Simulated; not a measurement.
## Charge state −2 of V_Sn in SnO2 (P4_2/mnm)

One charge state (−2) of a vacancy in SnO2 (P4_2/mnm), run in a cell of 72 host atoms with 1 Sn taken out.

Calculated with an electronic-structure code; plane-wave PAW DFT, r2SCAN; relaxation and single points of a defect supercell at fixed charge in a uniform background.

## (1) The starting structure

The cell holds 71 atoms: 23 Sn and 48 O. Cell: a = 9.516 Å, b = 9.516 Å, c = 9.602 Å, α = 90.0°, β = 90.0°, γ = 90.0°. It derives from SnO2 (space group P4_2/mnm). Nearest the centre at fractional (0.500, 0.500, 0.667): O70 at 2.06 Å, O18 at 2.06 Å, O45 at 2.07 Å, O28 at 2.07 Å, O51 at 2.07 Å, O34 at 2.07 Å, Sn62 at 3.20 Å, Sn56 at 3.20 Å. The cell carries charge −2.

The host's dielectric constants go in as inputs: (4.60, 4.60, 4.91) for the electrons alone, (13.48, 13.48, 10.42) with the ions, from a response run on this crystal (DFPT, PBEsol) at that run's own cell.

The cell's shortest repeat is 9.5 Å.

## (2) Relaxation, r2SCAN

Random displacements of about 0.05 Å break the site symmetry at the start, so that the relaxation can reach a distorted minimum if there is one. Forces are taken at one point at (¼, ¼, ¼). The cell holds 2 electrons more than the neutral one, with a uniform background that keeps it neutral on the whole.

A first try with fixed occupations did not converge (105 cycles in all, 89 s). This run has a Fermi–Dirac width of 0.01 eV.

Input file qm2.relax_smeared/input.yaml:

```yaml
crystal:
  lattice:
    - [9.51550307, 0.0, 0.0]
    - [0.0, 9.51550307, 0.0]
    - [0.0, 0.0, 9.60204439]
  atoms:
    - { symbol: Sn, position: [0.25, 0.25, 0.16666667] }
    - { symbol: Sn, position: [0.0, 0.0, 0.0] }
    - { symbol: O, position: [0.09702862, 0.40297138, 0.16666667] }
    - { symbol: O, position: [0.40297138, 0.09702862, 0.16666667] }
    - { symbol: O, position: [0.15297138, 0.15297138, 0.0] }
    - { symbol: O, position: [0.34702862, 0.34702862, 0.0] }
    - { symbol: Sn, position: [0.25, 0.25, 0.5] }
    - { symbol: Sn, position: [0.0, 0.0, 0.33333333] }
    - { symbol: O, position: [0.09702862, 0.40297138, 0.5] }
    - { symbol: O, position: [0.40297138, 0.09702862, 0.5] }
    - { symbol: O, position: [0.15297138, 0.15297138, 0.33333333] }
    - { symbol: O, position: [0.34702862, 0.34702862, 0.33333333] }
    - { symbol: Sn, position: [0.25, 0.25, 0.83333333] }
    - { symbol: Sn, position: [0.0, 0.0, 0.66666667] }
    - { symbol: O, position: [0.09702862, 0.40297138, 0.83333333] }
    - { symbol: O, position: [0.40297138, 0.09702862, 0.83333333] }
    - { symbol: O, position: [0.15297138, 0.15297138, 0.66666667] }
    - { symbol: O, position: [0.34702862, 0.34702862, 0.66666667] }
    - { symbol: Sn, position: [0.25, 0.75, 0.16666667] }
    - { symbol: Sn, position: [0.0, 0.5, 0.0] }
    - { symbol: O, position: [0.09702862, 0.90297138, 0.16666667] }
    - { symbol: O, position: [0.40297138, 0.59702862, 0.16666667] }
    - { symbol: O, position: [0.15297138, 0.65297138, 0.0] }
    - { symbol: O, position: [0.34702862, 0.84702862, 0.0] }
    - { symbol: Sn, position: [0.25, 0.75, 0.5] }
    - { symbol: Sn, position: [0.0, 0.5, 0.33333333] }
    - { symbol: O, position: [0.09702862, 0.90297138, 0.5] }
    - { symbol: O, position: [0.40297138, 0.59702862, 0.5] }
    - { symbol: O, position: [0.15297138, 0.65297138, 0.33333333] }
    - { symbol: O, position: [0.34702862, 0.84702862, 0.33333333] }
    - { symbol: Sn, position: [0.25, 0.75, 0.83333333] }
    - { symbol: Sn, position: [0.0, 0.5, 0.66666667] }
    - { symbol: O, position: [0.09702862, 0.90297138, 0.83333333] }
    - { symbol: O, position: [0.40297138, 0.59702862, 0.83333333] }
    - { symbol: O, position: [0.15297138, 0.65297138, 0.66666667] }
    - { symbol: O, position: [0.34702862, 0.84702862, 0.66666667] }
    - { symbol: Sn, position: [0.75, 0.25, 0.16666667] }
    - { symbol: Sn, position: [0.5, 0.0, 0.0] }
    - { symbol: O, position: [0.59702862, 0.40297138, 0.16666667] }
    - { symbol: O, position: [0.90297138, 0.09702862, 0.16666667] }
    - { symbol: O, position: [0.65297138, 0.15297138, 0.0] }
    - { symbol: O, position: [0.84702862, 0.34702862, 0.0] }
    - { symbol: Sn, position: [0.75, 0.25, 0.5] }
    - { symbol: Sn, position: [0.5, 0.0, 0.33333333] }
    - { symbol: O, position: [0.59702862, 0.40297138, 0.5] }
    - { symbol: O, position: [0.90297138, 0.09702862, 0.5] }
    - { symbol: O, position: [0.65297138, 0.15297138, 0.33333333] }
    - { symbol: O, position: [0.84702862, 0.34702862, 0.33333333] }
    - { symbol: Sn, position: [0.75, 0.25, 0.83333333] }
    - { symbol: Sn, position: [0.5, 0.0, 0.66666667] }
    - { symbol: O, position: [0.59702862, 0.40297138, 0.83333333] }
    - { symbol: O, position: [0.90297138, 0.09702862, 0.83333333] }
    - { symbol: O, position: [0.65297138, 0.15297138, 0.66666667] }
    - { symbol: O, position: [0.84702862, 0.34702862, 0.66666667] }
    - { symbol: Sn, position: [0.75, 0.75, 0.16666667] }
    - { symbol: Sn, position: [0.5, 0.5, 0.0] }
    - { symbol: O, position: [0.59702862, 0.90297138, 0.16666667] }
    - { symbol: O, position: [0.90297138, 0.59702862, 0.16666667] }
    - { symbol: O, position: [0.65297138, 0.65297138, 0.0] }
    - { symbol: O, position: [0.84702862, 0.84702862, 0.0] }
    - { symbol: Sn, position: [0.75, 0.75, 0.5] }
    - { symbol: Sn, position: [0.5, 0.5, 0.33333333] }
    - { symbol: O, position: [0.59702862, 0.90297138, 0.5] }
    - { symbol: O, position: [0.90297138, 0.59702862, 0.5] }
    - { symbol: O, position: [0.65297138, 0.65297138, 0.33333333] }
    - { symbol: O, position: [0.84702862, 0.84702862, 0.33333333] }
    - { symbol: Sn, position: [0.75, 0.75, 0.83333333] }
    - { symbol: O, position: [0.59702862, 0.90297138, 0.83333333] }
    - { symbol: O, position: [0.90297138, 0.59702862, 0.83333333] }
    - { symbol: O, position: [0.65297138, 0.65297138, 0.66666667] }
    - { symbol: O, position: [0.84702862, 0.84702862, 0.66666667] }
  host:
    repeats: [2, 2, 3]
    atoms:
      - { symbol: Sn, position: [0.5, 0.5, 0.5] }
      - { symbol: Sn, position: [0.0, 0.0, 0.0] }
      - { symbol: O, position: [0.19405723, 0.80594277, 0.5] }
      - { symbol: O, position: [0.80594277, 0.19405723, 0.5] }
      - { symbol: O, position: [0.30594277, 0.30594277, 0.0] }
      - { symbol: O, position: [0.69405723, 0.69405723, 0.0] }
total_charge: -2
basis:
  ecutwfc: 500
  xc_grid: 2
hamiltonian:
  xc: r2scan
  pseudopotentials: { kind: paw, paw: { folder: soft_1 } }
kpoints:
  mp_grid: { grid: [1, 1, 1], shift: [0.25, 0.25, 0.25] }
scf:
  occupations: { method: fermi_dirac, width: 0.01 }
  max_iter: 80
output:
  forces: true
  charged_corrections:
    epsilon: [4.6, 4.6, 4.91]
    static_epsilon: [13.48, 13.48, 10.42]
    defect_position: [0.5, 0.5, 0.666667]
relax:
  f_tol: 0.02
  max_steps: 80
  random_displacement: { amplitude: 0.05, seed: 7226 }
checkpoint:
  write: "../qm2.relax_smeared.run"
  compress: false
  write_wavefunctions: true
  write_every: 100000
```

Run with:

```console
$ dft run input.yaml --threads 8 --pin off --max-ram 15073MiB --backend cpu --events-out ev --progress --plain --runs-dir out
```

Numbers of over 12 decimals in the logs are rounded to 6 here.

The program printed:

```text
[... repeated set-up lines and file paths are left out, and long positions are rounded to six places ...]
Engine: dft, aarch64-unknown-linux-gnu
Pseudopotentials: kind: paw
Pseudopotential: Sn, paw, valence charge 14, recommended cutoff 500 eV (meta_gga), soft_1/Sn.paw
Pseudopotential: O, paw, valence charge 6, recommended cutoff 500 eV (meta_gga), soft_1/O.paw
Functional definition: r2SCAN
  parameter k0 = 0.174
  parameter k1 = 0.065
  parameter a1 = 4.9479
  exchange = r2scan_x(k0 = k0, k1 = k1, a1 = a1)
  correlation = r2scan_c
Crystal: 71 atoms, lattice volume = 869.415 Å³
Basis set: ecut = 500 eV, 22119 PW (Γ), exchange–correlation on 144×144×144 points (8 copies of the dense FFT grid, shifted against one another)
Bands: 377, of which v1, the nominal top of the filled ones, is band 306 counted from 1 (305 counted from 0)
Symmetry: 1 space group operations
k-points: 1
Non-local potential: Sn, projectors of the file, l = 0: 2, l = 1: 2, l = 2: 2, l = 3: 1
Non-local potential: O, projectors of the file, l = 0: 2, l = 1: 2, l = 2: 1
PAW form: soft (Blöchl's): semilocal exchange-correlation on the pseudo side does not see the compensation charge
PAW frozen core: Sn, regenerated for the run's functional (the file was generated under x = pbe(κ = 0.804, μ = 0.219515), c = pbe(β = 0.066725))
PAW frozen core: O, regenerated for the run's functional (the file was generated under x = pbe(κ = 0.804, μ = 0.219515), c = pbe(β = 0.066725))
PAW one-centre angular grid: Sn, 590 points (default); XC on 160 Gauss nodes
PAW one-centre angular grid: O, 302 points (default); XC on 160 Gauss nodes
Initial density: superposition of atomic densities (chi_scale 0.1, normalization cell, long waves kept (reshape's long-wave potential 0.48 eV rms))
Initial wavefunctions: pseudopotential atomic-orbital guess
Functional: x = r2scan, c = r2scan; τ floored in thin density (d = 2e-4 eV/Å³)
SCF iter   1: F=—  HF=-166158.650907 eV  |F-HF|=—  |Δ(HF+E_count)|=         —  Δρ=7.91e-2  dr2=4.46e1  dr2_τ=5.88e0  ethr=3.10e-3  ⟨swp⟩=5.0  Hψ=1351  notcnv=0  defer=50
preconditioner: auto → Resta (q_TF=auto, 2.573 Å⁻¹)  ε∞=3.3  [insulator: Δε(μ)=0.239 eV  Ē_g=20.748 eV  σ=0.010 eV  W_gap=1.00  n_scr=250 (ndim 8)  ℏωp=31.2 eV  f_vac=0.004  D(μ)=0.00/eV (n_scr^D=0)  ε∞_Penn≈3.3]
SCF iter   2: F=—  HF=-166158.260439 eV  |F-HF|=—  |Δ(HF+E_count)|=   3.90e-1  Δρ=5.32e-2  dr2=2.22e1  dr2_τ=1.65e0  ethr=3.10e-3  ⟨swp⟩=2.0  Hψ=629  notcnv=0  defer=66
SCF iter   3: F=—  HF=-166162.004810 eV  |F-HF|=—  |Δ(HF+E_count)|=    3.74e0  Δρ=5.36e-2  dr2=2.81e1  dr2_τ=2.26e0  ethr=3.10e-3  ⟨swp⟩=3.0  Hψ=586  notcnv=0  defer=66
SCF iter   4: F=—  HF=-166159.294873 eV  |F-HF|=—  |Δ(HF+E_count)|=    2.71e0  Δρ=4.22e-2  dr2=2.00e1  dr2_τ=9.39e-1  ethr=3.10e-3  ⟨swp⟩=2.0  Hψ=587  notcnv=0  defer=66
SCF iter   5: F=—  HF=-166158.859532 eV  |F-HF|=—  |Δ(HF+E_count)|=   4.35e-1  Δρ=3.15e-2  dr2=1.07e1  dr2_τ=4.30e-1  ethr=3.10e-3  ⟨swp⟩=2.0  Hψ=443  notcnv=0  defer=66
SCF iter   6: F=—  HF=-166158.862956 eV  |F-HF|=—  |Δ(HF+E_count)|=   3.42e-3  Δρ=4.02e-2  dr2=1.89e1  dr2_τ=8.83e-1  ethr=1.75e-3  ⟨swp⟩=2.0  Hψ=329  notcnv=0  defer=66
SCF iter   7: F=—  HF=-166159.449250 eV  |F-HF|=—  |Δ(HF+E_count)|=   5.86e-1  Δρ=3.59e-2  dr2=1.60e1  dr2_τ=6.60e-1  ethr=1.75e-3  ⟨swp⟩=2.0  Hψ=463  notcnv=0  defer=66
SCF iter   8: F=—  HF=-166158.382640 eV  |F-HF|=—  |Δ(HF+E_count)|=    1.07e0  Δρ=2.15e-2  dr2=5.84e0  dr2_τ=1.79e-1  ethr=1.75e-3  ⟨swp⟩=1.0  Hψ=434  notcnv=0  defer=66
SCF iter   9: F=—  HF=-166158.189761 eV  |F-HF|=—  |Δ(HF+E_count)|=   1.93e-1  Δρ=1.24e-2  dr2=1.86e0  dr2_τ=6.15e-2  ethr=9.55e-4  ⟨swp⟩=1.0  Hψ=311  notcnv=0  defer=66
SCF iter  10: F=—  HF=-166158.226733 eV  |F-HF|=—  |Δ(HF+E_count)|=   3.70e-2  Δρ=1.59e-2  dr2=3.01e0  dr2_τ=1.10e-1  ethr=3.04e-4  ⟨swp⟩=2.0  Hψ=323  notcnv=0  defer=66
SCF iter  11: F=—  HF=-166158.183457 eV  |F-HF|=—  |Δ(HF+E_count)|=   4.33e-2  Δρ=7.84e-3  dr2=5.59e-1  dr2_τ=5.11e-2  ethr=3.04e-4  ⟨swp⟩=2.0  Hψ=325  notcnv=0  defer=66
SCF iter  12: F=—  HF=-166158.179369 eV  |F-HF|=—  |Δ(HF+E_count)|=   4.09e-3  Δρ=1.03e-2  dr2=1.29e0  dr2_τ=4.08e-2  ethr=9.13e-5  ⟨swp⟩=2.0  Hψ=443  notcnv=0  defer=66  recentre
SCF iter  13: F=—  HF=-166158.160717 eV  |F-HF|=—  |Δ(HF+E_count)|=   1.87e-2  Δρ=6.90e-3  dr2=5.65e-1  dr2_τ=2.06e-2  ethr=9.13e-5  ⟨swp⟩=2.0  Hψ=323  notcnv=0  defer=66
SCF iter  14: F=—  HF=-166158.150528 eV  |F-HF|=—  |Δ(HF+E_count)|=   1.02e-2  Δρ=3.10e-3  dr2=8.47e-2  dr2_τ=3.24e-3  ethr=9.13e-5  ⟨swp⟩=1.0  Hψ=311  notcnv=0  defer=66
SCF iter  15: F=—  HF=-166158.147913 eV  |F-HF|=—  |Δ(HF+E_count)|=   2.62e-3  Δρ=1.75e-3  dr2=1.53e-2  dr2_τ=4.13e-4  ethr=1.38e-5  ⟨swp⟩=1.0  Hψ=311  notcnv=0  defer=66
SCF iter  16: F=—  HF=-166158.148083 eV  |F-HF|=—  |Δ(HF+E_count)|=   1.70e-4  Δρ=1.79e-3  dr2=4.26e-2  dr2_τ=1.75e-3  ethr=2.49e-6  ⟨swp⟩=2.0  Hψ=465  notcnv=0  defer=66  recentre
SCF iter  17: F=—  HF=-166158.147953 eV  |F-HF|=—  |Δ(HF+E_count)|=   1.30e-4  Δρ=1.53e-3  dr2=2.69e-2  dr2_τ=1.25e-3  ethr=2.49e-6  ⟨swp⟩=2.0  Hψ=463  notcnv=0  defer=66
SCF iter  18: F=—  HF=-166158.146915 eV  |F-HF|=—  |Δ(HF+E_count)|=   1.04e-3  Δρ=3.22e-4  dr2=7.53e-4  dr2_τ=4.54e-5  ethr=2.49e-6  ⟨swp⟩=2.0  Hψ=322  notcnv=0  defer=66
SCF iter  19: F=—  HF=-166158.148036 eV  |F-HF|=—  |Δ(HF+E_count)|=   1.12e-3  Δρ=2.47e-4  dr2=7.73e-4  dr2_τ=3.35e-5  ethr=1.23e-7  ⟨swp⟩=2.0  Hψ=459  notcnv=0  defer=66
SCF iter  20: F=—  HF=-166158.148029 eV  |F-HF|=—  |Δ(HF+E_count)|=   6.87e-6  Δρ=1.33e-4  dr2=2.11e-4  dr2_τ=1.09e-5  ethr=1.23e-7  ⟨swp⟩=1.0  Hψ=311  notcnv=0  defer=66
SCF iter  21: F=—  HF=-166158.148047 eV  |F-HF|=—  |Δ(HF+E_count)|=   1.87e-5  Δρ=2.14e-4  dr2=4.88e-4  dr2_τ=2.58e-5  ethr=3.44e-8  ⟨swp⟩=2.0  Hψ=458  notcnv=0  defer=66  recentre
SCF iter  22: F=—  HF=-166158.148031 eV  |F-HF|=—  |Δ(HF+E_count)|=   1.62e-5  Δρ=4.40e-5  dr2=2.14e-5  dr2_τ=7.62e-7  ethr=3.44e-8  ⟨swp⟩=2.0  Hψ=323  notcnv=0  defer=66
SCF iter  23: F=—  HF=-166158.148034 eV  |F-HF|=—  |Δ(HF+E_count)|=   2.78e-6  Δρ=4.82e-5  dr2=2.82e-5  dr2_τ=9.68e-7  ethr=3.50e-9  ⟨swp⟩=2.0  Hψ=456  notcnv=0  defer=66
SCF iter  24: F=-166158.148026 eV  HF=-166158.148034 eV  |F-HF|=7.42e-6  |Δ(HF+E_count)|=   2.62e-7  Δρ=2.98e-5  dr2=9.47e-6  dr2_τ=6.19e-7  ethr=1.63e-9  ⟨swp⟩=2.0  Hψ=851  notcnv=0
SCF 1 converged in 24 iterations: F = -166158.148026 eV  dr2 = 9.47e-6
  greatest PAW one-centre occupation: 0.996 electrons in one spin orbital (limit 2), on the Sn atom at site 25 (counted from 0), in its partial waves of l = 2
[...]
SCF iter   2: F=—  HF=-166160.787155 eV  |F-HF|=—  |Δ(HF+E_count)|=   7.20e-3  Δρ=1.15e-3  dr2=6.49e-3  dr2_τ=4.65e-4  ethr=3.08e-6  ⟨swp⟩=2.0  Hψ=745  notcnv=0  defer=66
SCF iter   3: F=—  HF=-166160.786184 eV  |F-HF|=—  |Δ(HF+E_count)|=   9.70e-4  Δρ=7.75e-4  dr2=4.92e-3  dr2_τ=9.60e-5  ethr=1.06e-6  ⟨swp⟩=2.0  Hψ=578  notcnv=0  defer=66
SCF iter   4: F=—  HF=-166160.786134 eV  |F-HF|=—  |Δ(HF+E_count)|=   5.03e-5  Δρ=4.27e-4  dr2=2.14e-3  dr2_τ=3.90e-5  ethr=8.03e-7  ⟨swp⟩=1.0  Hψ=311  notcnv=0  defer=66
SCF iter   5: F=—  HF=-166160.786080 eV  |F-HF|=—  |Δ(HF+E_count)|=   5.39e-5  Δρ=3.98e-4  dr2=1.55e-3  dr2_τ=2.23e-5  ethr=3.49e-7  ⟨swp⟩=1.0  Hψ=311  notcnv=0  defer=66
SCF iter   6: F=—  HF=-166160.786035 eV  |F-HF|=—  |Δ(HF+E_count)|=   4.57e-5  Δρ=2.08e-4  dr2=4.77e-4  dr2_τ=9.51e-6  ethr=2.53e-7  ⟨swp⟩=1.0  Hψ=311  notcnv=0  defer=66
SCF iter   7: F=—  HF=-166160.786022 eV  |F-HF|=—  |Δ(HF+E_count)|=   1.23e-5  Δρ=1.12e-4  dr2=1.30e-4  dr2_τ=2.97e-6  ethr=7.80e-8  ⟨swp⟩=1.0  Hψ=311  notcnv=0  defer=66
SCF iter   8: F=—  HF=-166160.786009 eV  |F-HF|=—  |Δ(HF+E_count)|=   1.28e-5  Δρ=7.19e-5  dr2=6.15e-5  dr2_τ=1.02e-6  ethr=2.12e-8  ⟨swp⟩=1.0  Hψ=311  notcnv=0  defer=66
SCF iter   9: F=—  HF=-166160.787093 eV  |F-HF|=—  |Δ(HF+E_count)|=   1.08e-3  Δρ=4.28e-5  dr2=1.93e-5  dr2_τ=4.36e-7  ethr=1.00e-8  ⟨swp⟩=1.0  Hψ=311  notcnv=0  defer=66
SCF iter  10: F=—  HF=-166160.787093 eV  |F-HF|=—  |Δ(HF+E_count)|=   1.52e-7  Δρ=2.53e-5  dr2=6.85e-6  dr2_τ=1.82e-7  ethr=3.16e-9  ⟨swp⟩=1.0  Hψ=311  notcnv=0  defer=66
SCF iter  11: F=—  HF=-166160.787093 eV  |F-HF|=—  |Δ(HF+E_count)|=   9.76e-8  Δρ=1.43e-5  dr2=2.52e-6  dr2_τ=5.45e-8  ethr=1.12e-9  ⟨swp⟩=1.0  Hψ=311  notcnv=0  defer=66
SCF iter  12: F=—  HF=-166160.787093 eV  |F-HF|=—  |Δ(HF+E_count)|=   3.75e-8  Δρ=1.02e-5  dr2=1.49e-6  dr2_τ=1.99e-8  ethr=4.11e-10  ⟨swp⟩=2.0  Hψ=321  notcnv=0  defer=66
SCF iter  13: F=—  HF=-166160.787093 eV  |F-HF|=—  |Δ(HF+E_count)|=   7.43e-8  Δρ=6.88e-6  dr2=7.25e-7  dr2_τ=1.08e-8  ethr=2.44e-10  ⟨swp⟩=1.0  Hψ=311  notcnv=0  defer=66
SCF iter  14: F=—  HF=-166160.787093 eV  |F-HF|=—  |Δ(HF+E_count)|=   6.21e-8  Δρ=3.51e-6  dr2=1.91e-7  dr2_τ=3.40e-9  ethr=1.18e-10  ⟨swp⟩=2.0  Hψ=330  notcnv=0  defer=66
SCF iter  15: F=-166160.787093 eV  HF=-166160.787093 eV  |F-HF|=5.95e-8  |Δ(HF+E_count)|=   5.06e-9  Δρ=2.71e-6  dr2=7.40e-8  dr2_τ=1.44e-9  ethr=1.63e-11  ⟨swp⟩=4.0  Hψ=1011  notcnv=0
SCF 9 converged in 15 iterations: F = -166160.787093 eV  dr2 = 7.40e-8
relax step   9: F+E_penalty+E_count = -166160.78709284 eV  Δ(F+E_penalty+E_count) = -4.206e-3 eV  max|allowed force component| = 1.558e-2 eV/Å  Δτ_max = 0.0138 Å  (15 SCF iters, accepted)
NSCF: frozen V_eff on 1 k-points
the band table was solved once a step of the walk had ended and its energy, with any forces and stress, was formed, with the checks that follow a solve (1507 applications of the Hamiltonian). They found nothing against the state; [...]
iter 1 solved again at ethr=1.23e-11 eV; its pass at ethr=3.10e-3 eV (dr2=7.52e-8 eV) is discarded
SCF iter   1: F=—  HF=-166160.787093 eV  |F-HF|=—  |Δ(HF+E_count)|=         —  Δρ=2.71e-6  dr2=7.40e-8  dr2_τ=1.44e-9  ethr=1.23e-11  ⟨swp⟩=1.0  Hψ=1048  notcnv=0
SCF iter   2: F=-166160.787093 eV  HF=-166160.787093 eV  |F-HF|=3.14e-8  |Δ(HF+E_count)|=    0.00e0  Δρ=3.08e-6  dr2=4.78e-8  dr2_τ=1.45e-9  ethr=1.21e-11  ⟨swp⟩=3.0  Hψ=837  notcnv=0
SCF 10 converged in 2 iterations: F = -166160.787093 eV  dr2 = 4.78e-8
NSCF: frozen V_eff on 1 k-points
the band table was solved once a step of the walk had ended and its energy, with any forces and stress, was formed, with the checks that follow a solve (1222 applications of the Hamiltonian). They found nothing against the state; [...]
SCF converged after 2 iterations
Free energy (F): -166160.787093 eV
Harris-Foulkes:  -166160.787093 eV  (|F-HF|=3.14e-8)
Internal energy: -166160.764619 eV  (E = F + TS)
E sigma→0 (E₀):  -166160.775856 eV
Entropy (-TS):   -0.022474 eV (-0.317 meV/atom)
Fermi energy:    8.480169 eV
--- Per-component energies (eV) ---
  E_band       = -2127.493695
  E_kinetic    = 12103.825544
  E_local      = -39100.598703  (includes V_loc(G=0)·N_el)
  E_nonlocal   = 5837.355930
  E_hartree    = 17727.623515
  E_xc         = -6054.589710
  E_vxc        = -6849.705013  (∫ρ·V_xc dr)
  E_paw        = -109120.839512  (= ΣΔE_a)
  E_vpaw       = -10005.168584  (= ΣTr[D̂ρ^β])
  E_aug_tail   = 0.014771  (compensation charges beyond the density's cutoff)
  E_vtau       = 431.538569  (kinetic-family band-sum trace: ∫τ·v_τ [+ j·A + Jᵃ·Aᵃ] dr)
  E_ewald      = -47568.935669
  E_core_change = 15.379213  (= ΣΔE_core)
  E_smearing   = -0.022474  (= −TS)
  E_closure    = 0.000000  (closes the sum)
  E_deformation_potential = -34.299188  (in the stress; not in F)
  Σ components = -166160.787093   (vs F -166160.787093, Δ=0.00e0)
--- Forces (eV/Å), atoms counted from 1 ---
  atom   1  Sn    -0.00414107    -0.00587450     0.01152959
  atom   2  Sn     0.00211390    -0.00174791     0.00008281
  [... 15 atoms left out ...]
  atom  18  O      0.00439797     0.00546573     0.00019565
  [... 9 atoms left out ...]
  atom  28  O     -0.00380139     0.00505468     0.00323523
  [... 5 atoms left out ...]
  atom  34  O     -0.00655720     0.00544693     0.00154730
  atom  35  O      0.00380962    -0.00365986     0.00335210
  [... 9 atoms left out ...]
  atom  45  O      0.00042453     0.00004483     0.00066694
  [... 5 atoms left out ...]
  atom  51  O      0.00345118    -0.00635918     0.00079338
  [... 1 atom left out ...]
  atom  53  O     -0.00138955     0.00617516    -0.00040114
  [... 2 atoms left out ...]
  atom  56  Sn     0.00818001     0.00939214    -0.00404908
  [... 5 atoms left out ...]
  atom  62  Sn    -0.00252892    -0.00477974    -0.00348473
  [... 7 atoms left out ...]
  atom  70  O     -0.00588799    -0.00134269    -0.00436354
  [... 1 atom left out ...]
  max |Σ_I F_I| component: 1.32e-3 eV/Å
--- Charged-cell corrections in eV (Makov–Payne, q = -2.000 e, ε = [13.480, 13.480, 10.420]) ---
  F (periodic)     = -166160.787093  (uncorrected; the corrections below are reported, never added to it)
  E_corr1          = +0.687518  (monopole, q²α_M/2ε̄L, of the cell on which ε is isotropic)
  F Makov-Payne    = -166160.099575  (F + E_corr1; no measured alignment; for a localised charge, not one spread in a band: unchecked)
  no potential alignment in this run, which stands beside a crystal: run the host's input off dft write-host-input, and read the two finished runs by dft place-levels (neither reads a slab, a wire or a sheet, whose cell leaves a vacuum)
--- Band table (eV) ---
  k-point 0: bands = ["-13.3901", "-13.3342", "-13.2440", "-13.2126", [... 369 left out ...] "20.3632", "20.4449", "20.5198", "20.5736"]
--- Relaxed structure (9 steps of the walk, 6 accepted, 0 SCFs on fresh bases) ---
  F+E_penalty+E_count = -166160.78709284 eV   max|allowed force component| = 1.558e-2 eV/Å
  atoms:
    - { symbol: Sn, position: [0.248788, 0.249765, 0.166549] }
    - { symbol: Sn, position: [-0.000319, 0.000795, -0.000622] }
    [... 15 atoms left out ...]
    - { symbol: O, position: [0.345020, 0.345977, 0.665702] }
    [... 9 atoms left out ...]
    - { symbol: O, position: [0.398601, 0.604850, 0.487117] }
    [... 5 atoms left out ...]
    - { symbol: O, position: [0.395099, 0.601316, 0.845763] }
    - { symbol: O, position: [0.147786, 0.656988, 0.666404] }
    [... 9 atoms left out ...]
    - { symbol: O, position: [0.603874, 0.399710, 0.487062] }
    [... 5 atoms left out ...]
    - { symbol: O, position: [0.600293, 0.396281, 0.845751] }
    [... 1 atom left out ...]
    - { symbol: O, position: [0.655913, 0.148869, 0.666438] }
    [... 2 atoms left out ...]
    - { symbol: Sn, position: [0.499643, 0.500731, -0.005545] }
    [... 5 atoms left out ...]
    - { symbol: Sn, position: [0.499267, 0.500381, 0.338496] }
    [... 7 atoms left out ...]
    - { symbol: O, position: [0.654083, 0.654938, 0.667310] }
    [... 1 atom left out ...]
```

Wall time 2.9 min (8 threads of Arm Neoverse V2, shared host); peak memory 2.8 GiB.

(Continued in part 2 of 2.)

[Logs are printed without paths, hosts, clocks, repeated set-up lines and the standing remarks that a program may print on its own settings, such as how far it seeks lower states.]

[Hosts, paths, dates, database ids (printed as entryN), source tags and the programs' standing remarks are cut or masked in the printed files.]

[A defect's name tells the site on which it was built; relaxed atoms can leave that site.]

[For some hosts the program warned that the k-mesh of the response run may be too coarse for force constants and the static dielectric constant; such warnings are not shown here.]
